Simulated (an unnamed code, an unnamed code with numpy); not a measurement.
# CaC2: Seebeck coefficient, 600 K against p-type doping, fitted and tested on a withheld row

System: CaC2, 1 Ca and 2 C in the cell, space group Immm. Cell as run: a = 4.034, b = 4.034, c = 4.034 Å, angles 124.9, 106.2, 98.6°, 3 atoms. From the study “CaC2: band edges, effective masses and transport”.

Method: DFT PBEsol, scalar-relativistic, plane waves, PAW (unnamed code). Settings shared by all rows: cutoff 420 eV. Semilocal functionals usually give gaps that are too small, and light masses that are too light along with them.

Boltzmann transport in rigid bands with a constant relaxation time, without phonon drag. Mean of the diagonal.

The table, with one value held back:

```csv
p-type doping (cm⁻³),"Seebeck coefficient, 600 K (μV/K)"
1.000e17,890.5
1.000e18,692.1
3.000e18,597.5
1.000e19,?
3.000e19,400.0
1.000e20,298.6
3.000e20,210.3
1.000e21,126.3
```

**Question.** Fit the rows given and predict the Seebeck coefficient, 600 K at p-type doping = 1.000e19 cm⁻³.

**Law.** For a non-degenerate semiconductor the Seebeck coefficient moves by (k/e) ln 10 = 198 μV/K for each decade of carriers, a straight line in log10 n. Only rows with |S| over 200 μV/K (a picked bound, near the onset of degeneracy) and past any maximum of |S| are used. In symbols, S = c0 + c1 log10 n, with Seebeck coefficient, 600 K in μV/K.

**Fit.** Least squares on 6 rows: the means are 18.9052 for log10 n and 514.833 for the value; the sums about the means are Sxx = 8.62863 and Sxy = -1692.64. So c1 = Sxy/Sxx = -196.166 and c0 = 514.833 − c1 × 18.9052 = 4223.38.

```csv
p-type doping (cm⁻³),log10 n,computed,fit,computed − fit
1.000e17,17,890.5,888.56,1.94
1.000e18,18,692.1,692.39,-0.29
3.000e18,18.477,597.5,598.82,-1.32
3.000e19,19.477,400.0,402.65,-2.65
1.000e20,20,298.6,300.06,-1.46
3.000e20,20.477,210.3,206.49,3.81
```

The slope is -196 μV/K a decade, 99 % of the non-degenerate 198.

**Prediction.** At p-type doping = 1.000e19 cm⁻³, log10 n = 19, so the law predicts 496.23 μV/K. The computed value is 494.0 μV/K, 2.23 below the prediction (0.4 % of it). The row lies between fitted rows, so this is an interpolation. The miss is about equal to the rms residual of the fit, 2.21.

Wall times in the study that this comes from, which may hold more runs than are used here (unnamed code, PBEsol, CaC2, 3 atoms, cutoff 420 eV), all on 1 × NVIDIA GB200 (shared by up to 2 runs) with 16 threads of Arm Neoverse V2, shared host:

| run | k-mesh | dense mesh | runs | wall time |
| --- | --- | --- | --- | --- |
| SCF | 6×6×6 | – | 1 | 1.1 s |
| cell relaxation | 10×10×10 | – | 2 | 2.7 to 6.2 s each |
| SCF, dense-mesh levels and bands, from a saved state | 10×10×10 | 12×12×12 | 1 | 2.6 s |
| SCF and states at listed k-points, from a saved state | 10×10×10 | – | 3 | 1.9 to 2.3 s each |

Each time is that of one step. Some steps read the files of earlier runs, which need not all be listed here.

[Launcher and loader lines and one remark on files are left out of these logs.]

[Logs are printed without paths, hosts, clocks, repeated set-up lines and the standing remarks that a program may print on its own settings, such as how far it seeks lower states.]

[Hosts, paths, dates, database ids (printed as entryN), source tags and the programs' standing remarks are cut or masked in the printed files.]
